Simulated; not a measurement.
## MgH2 (P4_2/mnm): V_Mg, q = 0

Aim: the structure, spin and electronic states of V_Mg in MgH2 (P4_2/mnm) with charge 0. The model is a cell of 72 host atoms with 1 Mg taken out.

Main program and level: unnamed code; plane-wave PAW DFT, PBEsol; relaxation and single points of a defect supercell.

### 1. The starting structure

The cell holds 71 atoms: 23 Mg and 48 H. Cell: a = 8.954 Å, b = 8.954 Å, c = 9.023 Å, α = 90.0°, β = 90.0°, γ = 90.0°. It derives from MgH2 (space group P4_2/mnm). Nearest the centre at fractional (0.500, 0.500, 0.667): H15 at 1.93 Å, H70 at 1.93 Å, H48 at 1.95 Å, H28 at 1.95 Å, H54 at 1.95 Å, H34 at 1.95 Å, Mg62 at 3.01 Å, Mg56 at 3.01 Å.

Known beforehand: the electronic dielectric constant, (4.16, 4.16, 4.21), and the static one, (11.89, 11.89, 8.50), from a response run on this crystal (DFPT, PBEsol) at that run's own cell.

The cell's shortest repeat is 9.0 Å.

### 2. Relaxing the atoms, PBEsol

Each atom starts 0.05 Å or so off its site in a random direction: a symmetric start keeps its symmetry, and would miss off-centre moves and Jahn–Teller distortions. Forces are taken at one point at (¼, ¼, ¼).

A first try with fixed occupations did not converge (80 cycles in all, 24 s). This run has a Fermi–Dirac width of 0.01 eV.

File q0.relax_smeared/input.yaml:

```yaml
crystal:
  lattice:
    - [8.95437031, 0.0, 0.0]
    - [0.0, 8.95437031, 0.0]
    - [0.0, 0.0, 9.0232221]
  atoms:
    - { symbol: Mg, position: [0.25, 0.25, 0.16666667] }
    - { symbol: Mg, position: [0.0, 0.0, 0.0] }
    - { symbol: H, position: [0.34777188, 0.34777188, 0.0] }
    - { symbol: H, position: [0.40222812, 0.09777188, 0.16666667] }
    - { symbol: H, position: [0.15222812, 0.15222812, 0.0] }
    - { symbol: H, position: [0.09777188, 0.40222812, 0.16666667] }
    - { symbol: Mg, position: [0.25, 0.25, 0.5] }
    - { symbol: Mg, position: [0.0, 0.0, 0.33333333] }
    - { symbol: H, position: [0.34777188, 0.34777188, 0.33333333] }
    - { symbol: H, position: [0.40222812, 0.09777188, 0.5] }
    - { symbol: H, position: [0.15222812, 0.15222812, 0.33333333] }
    - { symbol: H, position: [0.09777188, 0.40222812, 0.5] }
    - { symbol: Mg, position: [0.25, 0.25, 0.83333333] }
    - { symbol: Mg, position: [0.0, 0.0, 0.66666667] }
    - { symbol: H, position: [0.34777188, 0.34777188, 0.66666667] }
    - { symbol: H, position: [0.40222812, 0.09777188, 0.83333333] }
    - { symbol: H, position: [0.15222812, 0.15222812, 0.66666667] }
    - { symbol: H, position: [0.09777188, 0.40222812, 0.83333333] }
    - { symbol: Mg, position: [0.25, 0.75, 0.16666667] }
    - { symbol: Mg, position: [0.0, 0.5, 0.0] }
    - { symbol: H, position: [0.34777188, 0.84777188, 0.0] }
    - { symbol: H, position: [0.40222812, 0.59777188, 0.16666667] }
    - { symbol: H, position: [0.15222812, 0.65222812, 0.0] }
    - { symbol: H, position: [0.09777188, 0.90222812, 0.16666667] }
    - { symbol: Mg, position: [0.25, 0.75, 0.5] }
    - { symbol: Mg, position: [0.0, 0.5, 0.33333333] }
    - { symbol: H, position: [0.34777188, 0.84777188, 0.33333333] }
    - { symbol: H, position: [0.40222812, 0.59777188, 0.5] }
    - { symbol: H, position: [0.15222812, 0.65222812, 0.33333333] }
    - { symbol: H, position: [0.09777188, 0.90222812, 0.5] }
    - { symbol: Mg, position: [0.25, 0.75, 0.83333333] }
    - { symbol: Mg, position: [0.0, 0.5, 0.66666667] }
    - { symbol: H, position: [0.34777188, 0.84777188, 0.66666667] }
    - { symbol: H, position: [0.40222812, 0.59777188, 0.83333333] }
    - { symbol: H, position: [0.15222812, 0.65222812, 0.66666667] }
    - { symbol: H, position: [0.09777188, 0.90222812, 0.83333333] }
    - { symbol: Mg, position: [0.75, 0.25, 0.16666667] }
    - { symbol: Mg, position: [0.5, 0.0, 0.0] }
    - { symbol: H, position: [0.84777188, 0.34777188, 0.0] }
    - { symbol: H, position: [0.90222812, 0.09777188, 0.16666667] }
    - { symbol: H, position: [0.65222812, 0.15222812, 0.0] }
    - { symbol: H, position: [0.59777188, 0.40222812, 0.16666667] }
    - { symbol: Mg, position: [0.75, 0.25, 0.5] }
    - { symbol: Mg, position: [0.5, 0.0, 0.33333333] }
    - { symbol: H, position: [0.84777188, 0.34777188, 0.33333333] }
    - { symbol: H, position: [0.90222812, 0.09777188, 0.5] }
    - { symbol: H, position: [0.65222812, 0.15222812, 0.33333333] }
    - { symbol: H, position: [0.59777188, 0.40222812, 0.5] }
    - { symbol: Mg, position: [0.75, 0.25, 0.83333333] }
    - { symbol: Mg, position: [0.5, 0.0, 0.66666667] }
    - { symbol: H, position: [0.84777188, 0.34777188, 0.66666667] }
    - { symbol: H, position: [0.90222812, 0.09777188, 0.83333333] }
    - { symbol: H, position: [0.65222812, 0.15222812, 0.66666667] }
    - { symbol: H, position: [0.59777188, 0.40222812, 0.83333333] }
    - { symbol: Mg, position: [0.75, 0.75, 0.16666667] }
    - { symbol: Mg, position: [0.5, 0.5, 0.0] }
    - { symbol: H, position: [0.84777188, 0.84777188, 0.0] }
    - { symbol: H, position: [0.90222812, 0.59777188, 0.16666667] }
    - { symbol: H, position: [0.65222812, 0.65222812, 0.0] }
    - { symbol: H, position: [0.59777188, 0.90222812, 0.16666667] }
    - { symbol: Mg, position: [0.75, 0.75, 0.5] }
    - { symbol: Mg, position: [0.5, 0.5, 0.33333333] }
    - { symbol: H, position: [0.84777188, 0.84777188, 0.33333333] }
    - { symbol: H, position: [0.90222812, 0.59777188, 0.5] }
    - { symbol: H, position: [0.65222812, 0.65222812, 0.33333333] }
    - { symbol: H, position: [0.59777188, 0.90222812, 0.5] }
    - { symbol: Mg, position: [0.75, 0.75, 0.83333333] }
    - { symbol: H, position: [0.84777188, 0.84777188, 0.66666667] }
    - { symbol: H, position: [0.90222812, 0.59777188, 0.83333333] }
    - { symbol: H, position: [0.65222812, 0.65222812, 0.66666667] }
    - { symbol: H, position: [0.59777188, 0.90222812, 0.83333333] }
  host:
    repeats: [2, 2, 3]
    atoms:
      - { symbol: Mg, position: [0.5, 0.5, 0.5] }
      - { symbol: Mg, position: [0.0, 0.0, 0.0] }
      - { symbol: H, position: [0.69554375, 0.69554375, 0.0] }
      - { symbol: H, position: [0.80445625, 0.19554375, 0.5] }
      - { symbol: H, position: [0.30445625, 0.30445625, 0.0] }
      - { symbol: H, position: [0.19554375, 0.80445625, 0.5] }
basis:
  ecutwfc: 420
  xc_grid: 2
hamiltonian:
  xc: pbesol
kpoints:
  mp_grid: { grid: [1, 1, 1], shift: [0.25, 0.25, 0.25] }
scf:
  occupations: { method: fermi_dirac, width: 0.01 }
  max_iter: 80
output:
  forces: true
  charged_corrections:
    epsilon: [4.16, 4.16, 4.21]
    static_epsilon: [11.89, 11.89, 8.5]
    defect_position: [0.5, 0.5, 0.666667]
relax:
  f_tol: 0.02
  max_steps: 80
  random_displacement: { amplitude: 0.05, seed: 434 }
checkpoint:
  write: "../q0.relax_smeared.run"
  compress: false
  write_wavefunctions: true
  write_every: 100000
```

The run is started by

```sh
$ dft run input.yaml --threads 4 --pin off --max-ram 7536MiB --backend cpu --events-out ev --progress --plain --runs-dir out
```

Numbers of over 12 decimals in the logs are rounded to 6 here.

Output:

```text
[... repeated set-up lines and file paths are left out, and long positions are rounded to six places ...]
Engine: dft, aarch64-unknown-linux-gnu
Pseudopotentials: kind: paw
Pseudopotential: Mg, paw, valence charge 10, recommended cutoff 420 eV (normal), Mg.paw
Pseudopotential: H, paw, valence charge 1, recommended cutoff 420 eV (normal), H.paw
Functional definition: PBEsol
  exchange = pbesol_x
  correlation = pbesol_c
Crystal: 71 atoms, lattice volume = 723.489 Å³
Basis set: ecut = 420 eV, 14111 PW (Γ), exchange–correlation on 120×120×128 points (8 copies of the dense FFT grid, shifted against one another)
Bands: 210, of which v1, the nominal top of the filled ones, is band 139 counted from 1 (138 counted from 0)
Symmetry: 1 space group operations
k-points: 1
Non-local potential: Mg, projectors of the file, l = 0: 3, l = 1: 2, l = 2: 1
Non-local potential: H, projectors of the file, l = 0: 2, l = 1: 1
PAW form: soft (Blöchl's): semilocal exchange-correlation on the pseudo side does not see the compensation charge
PAW frozen core: Mg, regenerated for the run's functional, and the local potential with it (the file was generated under x = pbe(κ = 0.804, μ = 0.219515), c = pbe(β = 0.066725))
PAW one-centre angular grid: Mg, 110 points (default); XC on 64 Gauss nodes
PAW one-centre angular grid: H, 110 points (default); XC on 64 Gauss nodes
Initial density: superposition of atomic densities (neutral atoms: chi_scale 0, normalization atom), corrected by the library's trained network
Initial wavefunctions: pseudopotential atomic-orbital guess
Functional: x = pbesol(κ = 0.804, μ = 0.123457), c = pbesol(β = 0.046)
SCF iter   1: F=—  HF=-44734.793032 eV  |F-HF|=—  |Δ(HF+E_count)|=         —  Δρ=1.21e-2  dr2=2.21e0  ethr=1.77e-3  ⟨swp⟩=6.0  Hψ=964  notcnv=0  defer=36
preconditioner: auto → Resta (q_TF=auto, 2.326 Å⁻¹)  ε∞=2.9  [insulator: Δε(μ)=0.031 eV  Ē_g=9.790 eV  σ=0.010 eV  W_gap=0.65  n_scr=170 (ndim 8)  ℏωp=13.4 eV  f_vac=0.002  D(μ)=57.85/eV (n_scr^D=690)  ε∞_Penn≈2.9]
SCF iter   2: F=—  HF=-44734.399648 eV  |F-HF|=—  |Δ(HF+E_count)|=   3.93e-1  Δρ=1.36e-2  dr2=3.67e0  ethr=7.94e-4  ⟨swp⟩=1.0  Hψ=242  notcnv=0  defer=57
SCF iter   3: F=—  HF=-44734.431075 eV  |F-HF|=—  |Δ(HF+E_count)|=   3.14e-2  Δρ=1.48e-2  dr2=4.78e0  ethr=7.94e-4  ⟨swp⟩=2.0  Hψ=153  notcnv=0  defer=57
SCF iter   4: F=—  HF=-44734.498463 eV  |F-HF|=—  |Δ(HF+E_count)|=   6.74e-2  Δρ=8.89e-3  dr2=1.47e0  ethr=7.94e-4  ⟨swp⟩=1.0  Hψ=242  notcnv=0  defer=66
SCF iter   5: F=—  HF=-44734.378224 eV  |F-HF|=—  |Δ(HF+E_count)|=   1.20e-1  Δρ=6.21e-3  dr2=7.33e-1  ethr=5.27e-4  ⟨swp⟩=1.0  Hψ=144  notcnv=0  defer=66
SCF iter   6: F=—  HF=-44734.295868 eV  |F-HF|=—  |Δ(HF+E_count)|=   8.24e-2  Δρ=3.96e-3  dr2=3.08e-1  ethr=2.64e-4  ⟨swp⟩=2.0  Hψ=151  notcnv=0  defer=66
SCF iter   7: F=—  HF=-44734.265906 eV  |F-HF|=—  |Δ(HF+E_count)|=   3.00e-2  Δρ=5.19e-3  dr2=5.91e-1  ethr=1.11e-4  ⟨swp⟩=2.0  Hψ=145  notcnv=0  defer=66
SCF iter   8: F=—  HF=-44734.253480 eV  |F-HF|=—  |Δ(HF+E_count)|=   1.24e-2  Δρ=3.99e-3  dr2=3.31e-1  ethr=1.11e-4  ⟨swp⟩=1.0  Hψ=242  notcnv=0  defer=66
SCF iter   9: F=—  HF=-44734.251745 eV  |F-HF|=—  |Δ(HF+E_count)|=   1.74e-3  Δρ=3.07e-3  dr2=1.91e-1  ethr=1.11e-4  ⟨swp⟩=1.0  Hψ=144  notcnv=0  defer=66
SCF iter  10: F=—  HF=-44734.250007 eV  |F-HF|=—  |Δ(HF+E_count)|=   1.74e-3  Δρ=2.19e-3  dr2=9.54e-2  ethr=6.87e-5  ⟨swp⟩=1.0  Hψ=144  notcnv=0  defer=66
SCF iter  11: F=—  HF=-44734.248246 eV  |F-HF|=—  |Δ(HF+E_count)|=   1.76e-3  Δρ=1.91e-3  dr2=7.87e-2  ethr=3.43e-5  ⟨swp⟩=1.0  Hψ=144  notcnv=0  defer=66
SCF iter  12: F=—  HF=-44734.248022 eV  |F-HF|=—  |Δ(HF+E_count)|=   2.24e-4  Δρ=1.24e-3  dr2=2.84e-2  ethr=2.83e-5  ⟨swp⟩=1.0  Hψ=144  notcnv=0  defer=66
SCF iter  13: F=—  HF=-44734.247122 eV  |F-HF|=—  |Δ(HF+E_count)|=   9.00e-4  Δρ=2.16e-4  dr2=7.16e-4  ethr=1.02e-5  ⟨swp⟩=1.0  Hψ=144  notcnv=0  defer=66
SCF iter  14: F=—  HF=-44734.247414 eV  |F-HF|=—  |Δ(HF+E_count)|=   2.92e-4  Δρ=1.04e-4  dr2=1.57e-4  ethr=2.57e-7  ⟨swp⟩=1.0  Hψ=144  notcnv=0  defer=66
SCF iter  15: F=—  HF=-44734.247411 eV  |F-HF|=—  |Δ(HF+E_count)|=   2.88e-6  Δρ=6.15e-5  dr2=5.05e-5  ethr=5.65e-8  ⟨swp⟩=1.0  Hψ=144  notcnv=0  defer=66
SCF iter  16: F=—  HF=-44734.247411 eV  |F-HF|=—  |Δ(HF+E_count)|=   4.01e-7  Δρ=4.96e-5  dr2=4.31e-5  ethr=1.82e-8  ⟨swp⟩=1.0  Hψ=144  notcnv=0  defer=66
SCF iter  17: F=-44734.247408 eV  HF=-44734.247410 eV  |F-HF|=2.46e-6  |Δ(HF+E_count)|=   8.92e-7  Δρ=1.31e-5  dr2=2.96e-6  ethr=3.60e-9  ⟨swp⟩=2.0  Hψ=389  notcnv=0
SCF 1 converged in 17 iterations: F = -44734.247408 eV  dr2 = 2.96e-6
  greatest PAW one-centre occupation: 1.000 electrons in one spin orbital (limit 2), on the Mg atom at site 6 (counted from 0), in its partial waves of l = 0
relax step   1: F+E_penalty+E_count = -44734.24740753 eV  Δ(F+E_penalty+E_count) = +0.000e0 eV  max|allowed force component| = 5.226e-1 eV/Å  Δτ_max = 0.0000 Å  (17 SCF iters, dr2 threshold 1.00e-5 eV, accepted)
[... the SCF cycles and remarks between the steps are left out from here to the last step ...]
relax step   2: F+E_penalty+E_count = -44734.81781043 eV  Δ(F+E_penalty+E_count) = -5.704e-1 eV  max|allowed force component| = 2.430e-1 eV/Å  Δτ_max = 0.1931 Å  (7 SCF iters, dr2 threshold 1.71e-5 eV, accepted)
relax step   3: F+E_penalty+E_count = -44734.86774303 eV  Δ(F+E_penalty+E_count) = -4.993e-2 eV  max|allowed force component| = 2.417e-1 eV/Å  Δτ_max = 0.2000 Å  (6 SCF iters, dr2 threshold 3.69e-6 eV, accepted)
relax step   4: F+E_penalty+E_count = -44734.95423067 eV  Δ(F+E_penalty+E_count) = -8.649e-2 eV  max|allowed force component| = 1.233e-1 eV/Å  Δτ_max = 0.1213 Å  (6 SCF iters, dr2 threshold 1.26e-5 eV, accepted)
relax step   5: F+E_penalty+E_count = -44735.04491711 eV  Δ(F+E_penalty+E_count) = -9.069e-2 eV  max|allowed force component| = 3.944e-1 eV/Å  Δτ_max = 0.1835 Å  (6 SCF iters, dr2 threshold 3.95e-6 eV, accepted)
relax step   6: F+E_penalty+E_count = -44735.24933892 eV  Δ(F+E_penalty+E_count) = -2.044e-1 eV  max|allowed force component| = 8.905e-1 eV/Å  Δτ_max = 0.1991 Å  (6 SCF iters, dr2 threshold 4.04e-5 eV, accepted)
relax step   7: F+E_penalty+E_count = -44735.68702283 eV  Δ(F+E_penalty+E_count) = -4.377e-1 eV  max|allowed force component| = 1.694e0 eV/Å  Δτ_max = 0.1950 Å  (5 SCF iters, dr2 threshold 1.00e-4 eV, accepted)
relax step   8: F+E_penalty+E_count = -44736.42380392 eV  Δ(F+E_penalty+E_count) = -7.368e-1 eV  max|allowed force component| = 2.383e0 eV/Å  Δτ_max = 0.1978 Å  (5 SCF iters, dr2 threshold 1.00e-4 eV, accepted)
relax step   9: F+E_penalty+E_count = -44737.31558398 eV  Δ(F+E_penalty+E_count) = -8.918e-1 eV  max|allowed force component| = 2.120e0 eV/Å  Δτ_max = 0.1991 Å  (4 SCF iters, dr2 threshold 1.00e-4 eV, accepted)
relax step  10: F+E_penalty+E_count = -44737.81376046 eV  Δ(F+E_penalty+E_count) = -4.982e-1 eV  max|allowed force component| = 1.888e0 eV/Å  Δτ_max = 0.1952 Å  (4 SCF iters, dr2 threshold 1.00e-4 eV, accepted)
relax step  11: F+E_penalty+E_count = -44738.23219601 eV  Δ(F+E_penalty+E_count) = -4.184e-1 eV  max|allowed force component| = 5.175e-1 eV/Å  Δτ_max = 0.1945 Å  (5 SCF iters, dr2 threshold 1.00e-4 eV, accepted)
relax step  12: F+E_penalty+E_count = -44738.40538246 eV  Δ(F+E_penalty+E_count) = -1.732e-1 eV  max|allowed force component| = 1.357e-1 eV/Å  Δτ_max = 0.1947 Å  (5 SCF iters, dr2 threshold 2.01e-5 eV, accepted)
relax step  13: F+E_penalty+E_count = -44738.45141463 eV  Δ(F+E_penalty+E_count) = -4.603e-2 eV  max|allowed force component| = 5.599e-1 eV/Å  Δτ_max = 0.1532 Å  (5 SCF iters, dr2 threshold 1.26e-6 eV, accepted)
relax step  14: F+E_penalty+E_count = -44738.48223378 eV  Δ(F+E_penalty+E_count) = -3.082e-2 eV  max|allowed force component| = 3.914e-1 eV/Å  Δτ_max = 0.2000 Å  (5 SCF iters, dr2 threshold 2.15e-5 eV, accepted)
relax step  15: F+E_penalty+E_count = -44738.50605414 eV  Δ(F+E_penalty+E_count) = -2.382e-2 eV  max|allowed force component| = 5.775e-1 eV/Å  Δτ_max = 0.1931 Å  (4 SCF iters, dr2 threshold 7.49e-5 eV, accepted)
relax step  16: F+E_penalty+E_count = -44738.51994378 eV  Δ(F+E_penalty+E_count) = -1.389e-2 eV  max|allowed force component| = 5.535e-1 eV/Å  Δτ_max = 0.1937 Å  (4 SCF iters, dr2 threshold 1.00e-4 eV, accepted)
relax step  17: F+E_penalty+E_count = -44738.54490079 eV  Δ(F+E_penalty+E_count) = -2.496e-2 eV  max|allowed force component| = 8.580e-2 eV/Å  Δτ_max = 0.1101 Å  (4 SCF iters, dr2 threshold 1.00e-4 eV, accepted)
relax step  18: F+E_penalty+E_count = -44738.41285044 eV  Δ(F+E_penalty+E_count) = +1.321e-1 eV  max|allowed force component| = 6.964e-1 eV/Å  Δτ_max = 0.2000 Å  (6 SCF iters, dr2 threshold 4.60e-7 eV, rejected (line search))
relax step  19: F+E_penalty+E_count = -44738.55093825 eV  Δ(F+E_penalty+E_count) = -6.037e-3 eV  max|allowed force component| = 2.266e-2 eV/Å  Δτ_max = 0.0661 Å  (6 SCF iters, accepted)
relax step  20: F+E_penalty+E_count = -44738.55179510 eV  Δ(F+E_penalty+E_count) = -8.569e-4 eV  max|allowed force component| = 2.605e-2 eV/Å  Δτ_max = 0.0975 Å  (6 SCF iters, accepted)
SCF iter   1: F=—  HF=-44738.552897 eV  |F-HF|=—  |Δ(HF+E_count)|=         —  Δρ=9.28e-4  dr2=3.19e-3  ethr=1.14e-5  ⟨swp⟩=5.0  Hψ=499  notcnv=0  defer=65
SCF iter   2: F=—  HF=-44738.552408 eV  |F-HF|=—  |Δ(HF+E_count)|=   4.88e-4  Δρ=4.86e-4  dr2=8.87e-4  ethr=1.15e-6  ⟨swp⟩=2.0  Hψ=244  notcnv=0  defer=65
SCF iter   3: F=—  HF=-44738.552258 eV  |F-HF|=—  |Δ(HF+E_count)|=   1.50e-4  Δρ=2.01e-5  dr2=3.39e-6  ethr=3.19e-7  ⟨swp⟩=2.0  Hψ=192  notcnv=0  defer=65
SCF iter   4: F=—  HF=-44738.552513 eV  |F-HF|=—  |Δ(HF+E_count)|=   2.55e-4  Δρ=4.06e-6  dr2=1.69e-7  ethr=1.22e-9  ⟨swp⟩=2.0  Hψ=247  notcnv=0  defer=65
SCF iter   5: F=-44738.552514 eV  HF=-44738.552514 eV  |F-HF|=9.16e-9  |Δ(HF+E_count)|=   1.30e-7  Δρ=9.08e-7  dr2=9.48e-9  ethr=3.60e-11  ⟨swp⟩=4.0  Hψ=538  notcnv=0
SCF 21 converged in 5 iterations: F = -44738.552514 eV  dr2 = 9.48e-9
relax step  21: F+E_penalty+E_count = -44738.55251354 eV  Δ(F+E_penalty+E_count) = -7.184e-4 eV  max|allowed force component| = 4.588e-3 eV/Å  Δτ_max = 0.0346 Å  (5 SCF iters, accepted)
NSCF: frozen V_eff on 1 k-points
the band table was solved once a step of the walk had ended and its energy, with any forces and stress, was formed, with the checks that follow a solve (908 applications of the Hamiltonian). They found nothing against the state; [...]
SCF converged after 5 iterations
Free energy (F): -44738.552514 eV
Harris-Foulkes:  -44738.552514 eV  (|F-HF|=9.16e-9)
Internal energy: -44738.552514 eV  (E = F + TS)
E sigma→0 (E₀):  -44738.552514 eV
Fermi energy:    3.639780 eV
--- Per-component energies (eV) ---
  E_band       = -8655.509356
  E_kinetic    = 2403.123309
  E_local      = -40396.973035  (includes V_loc(G=0)·N_el)
  E_nonlocal   = 2271.046570
  E_hartree    = 14559.179639
  E_xc         = -1090.210556
  E_vxc        = -1416.901973  (∫ρ·V_xc dr)
  E_paw        = -6485.465831  (= ΣΔE_a)
  E_vpaw       = -634.103822  (= ΣTr[D̂ρ^β])
  E_aug_tail   = -0.059405  (compensation charges beyond the density's cutoff)
  E_ewald      = -16000.547036
  E_core_change = 1.353832  (= ΣΔE_core)
  E_smearing   = -0.000000  (= −TS)
  E_closure    = -0.000000  (closes the sum)
  Σ components = -44738.552514   (vs F -44738.552514, Δ=0.00e0)
--- Forces (eV/Å), atoms counted from 1 ---
  atom   1  Mg     0.00048920     0.00043767     0.00232508
  atom   2  Mg    -0.00026543    -0.00270870     0.00202237
  [... 12 atoms left out ...]
  atom  15  H      0.00074310     0.00035215    -0.00220911
  [... 12 atoms left out ...]
  atom  28  H     -0.00234739    -0.00048117    -0.00033147
  [... 5 atoms left out ...]
  atom  34  H      0.00407020    -0.00151024     0.00026156
  atom  35  H      0.00051707    -0.00052251     0.00010389
  [... 12 atoms left out ...]
  atom  48  H     -0.00157390    -0.00102440     0.00152676
  [... 4 atoms left out ...]
  atom  53  H      0.00001354    -0.00150195    -0.00303438
  atom  54  H     -0.00458770     0.00308532    -0.00099707
  [... 1 atom left out ...]
  atom  56  Mg    -0.00230783    -0.00046616    -0.00087496
  [... 5 atoms left out ...]
  atom  62  Mg     0.00060288     0.00370496    -0.00225833
  [... 7 atoms left out ...]
  atom  70  H      0.00011944     0.00120661     0.00178133
  [... 1 atom left out ...]
  max |Σ_I F_I| component: 5.66e-5 eV/Å
--- Band table (eV) ---
  k-point 0: bands = ["-72.0322", "-71.9425", "-71.8466", "-71.6611", [... 202 left out ...] "12.6366", "12.6697", "12.7141", "12.7752"]
--- Relaxed structure (21 steps of the walk, 20 accepted, 0 SCFs on fresh bases) ---
  F+E_penalty+E_count = -44738.55251354 eV   max|allowed force component| = 4.588e-3 eV/Å
  atoms:
    - { symbol: Mg, position: [0.254098, 0.255789, 0.167472] }
    - { symbol: Mg, position: [0.013705, 0.002798, 0.000641] }
    [... 12 atoms left out ...]
    - { symbol: H, position: [0.360546, 0.347058, 0.672413] }
    [... 12 atoms left out ...]
    - { symbol: H, position: [0.403326, 0.609680, 0.497361] }
    [... 5 atoms left out ...]
    - { symbol: H, position: [0.405399, 0.606046, 0.843738] }
    - { symbol: H, position: [0.141753, 0.660736, 0.666265] }
    [... 12 atoms left out ...]
    - { symbol: H, position: [0.612546, 0.404705, 0.495081] }
    [... 4 atoms left out ...]
    - { symbol: H, position: [0.653593, 0.148889, 0.667835] }
    - { symbol: H, position: [0.628162, 0.435511, 0.802323] }
    [... 1 atom left out ...]
    - { symbol: Mg, position: [0.483125, 0.523981, 0.011813] }
    [... 5 atoms left out ...]
    - { symbol: Mg, position: [0.504529, 0.506090, 0.353089] }
    [... 7 atoms left out ...]
    - { symbol: H, position: [0.558957, 0.396292, 0.765436] }
    [... 1 atom left out ...]
```

Run time: 1.7 min. Hardware: 4 threads of Arm Neoverse V1, shared host; peak memory 1.1 GiB.

The steps of the relaxation:

| step | energy less that of the first step (eV) | largest force component (eV/Å) |
| --- | --- | --- |
| 1 | 0.0000 | 0.5226 |
| 2 | -0.5704 | 0.2430 |
| 3 | -0.6203 | 0.2417 |
| 4 | -0.7068 | 0.1233 |
| 5 | -0.7975 | 0.3944 |
| 6 | -1.0019 | 0.8905 |
| 7 | -1.4396 | 1.6938 |
| 8 | -2.1764 | 2.3825 |
| 9 | -3.0682 | 2.1202 |
| 10 | -3.5664 | 1.8880 |
| 11 | -3.9848 | 0.5175 |
| 12 | -4.1580 | 0.1357 |
| 13 | -4.2040 | 0.5599 |
| 14 | -4.2348 | 0.3914 |
| 15 | -4.2586 | 0.5775 |
| 16 | -4.2725 | 0.5535 |
| 17 | -4.2975 | 0.0858 |
| 18 | -4.1654 | 0.6964 |
| 19 | -4.3035 | 0.0227 |
| 20 | -4.3044 | 0.0261 |
| 21 | -4.3051 | 0.0046 |

Relaxation step 18 was tried and not accepted.

The atoms that moved most (Å, from the sites as typed, ahead of the random displacement, the mean shift of all atoms taken out):

| atom | dx | dy | dz | length |
| --- | --- | --- | --- | --- |
| H70 | -0.839 | -2.293 | 0.891 | 2.599 |
| H54 | 0.268 | 0.296 | -0.280 | 0.488 |
| Mg56 | -0.155 | 0.213 | 0.106 | 0.284 |
| Mg61 | 0.136 | 0.151 | -0.157 | 0.257 |
| Mg67 | 0.140 | 0.181 | 0.111 | 0.255 |
| Mg49 | 0.146 | -0.184 | -0.048 | 0.240 |
| Mg62 | 0.037 | 0.053 | 0.178 | 0.189 |
| Mg7 | 0.124 | 0.130 | 0.040 | 0.184 |

The largest force component ends at 0.0046 eV/Å, within the tolerance of 0.02 eV/Å. The energy fell by 4.31 eV, counted from the randomly displaced start.

The atoms nearest to the centre after the run:

| atom | distance (Å) |
| --- | --- |
| H70 | 1.391 |
| H54 | 1.774 |
| H15 | 1.854 |
| H28 | 2.012 |
| H48 | 2.035 |
| H34 | 2.043 |
| Mg62 | 2.830 |
| Mg56 | 3.125 |

Among the atoms that came to bonding distance: H54–H70 0.79 Å (from 2.74).

(Part 1 of 2 ends here.)

[Logs are printed without paths, hosts, clocks, repeated set-up lines and the standing remarks that a program may print on its own settings, such as how far it seeks lower states.]

[Hosts, paths, dates, database ids (printed as entryN), source tags and the programs' standing remarks are cut or masked in the printed files.]

[A defect's name tells the site on which it was built; relaxed atoms can leave that site.]

[For some hosts the program warned that the k-mesh of the response run may be too coarse for force constants and the static dielectric constant; such warnings are not shown here.]
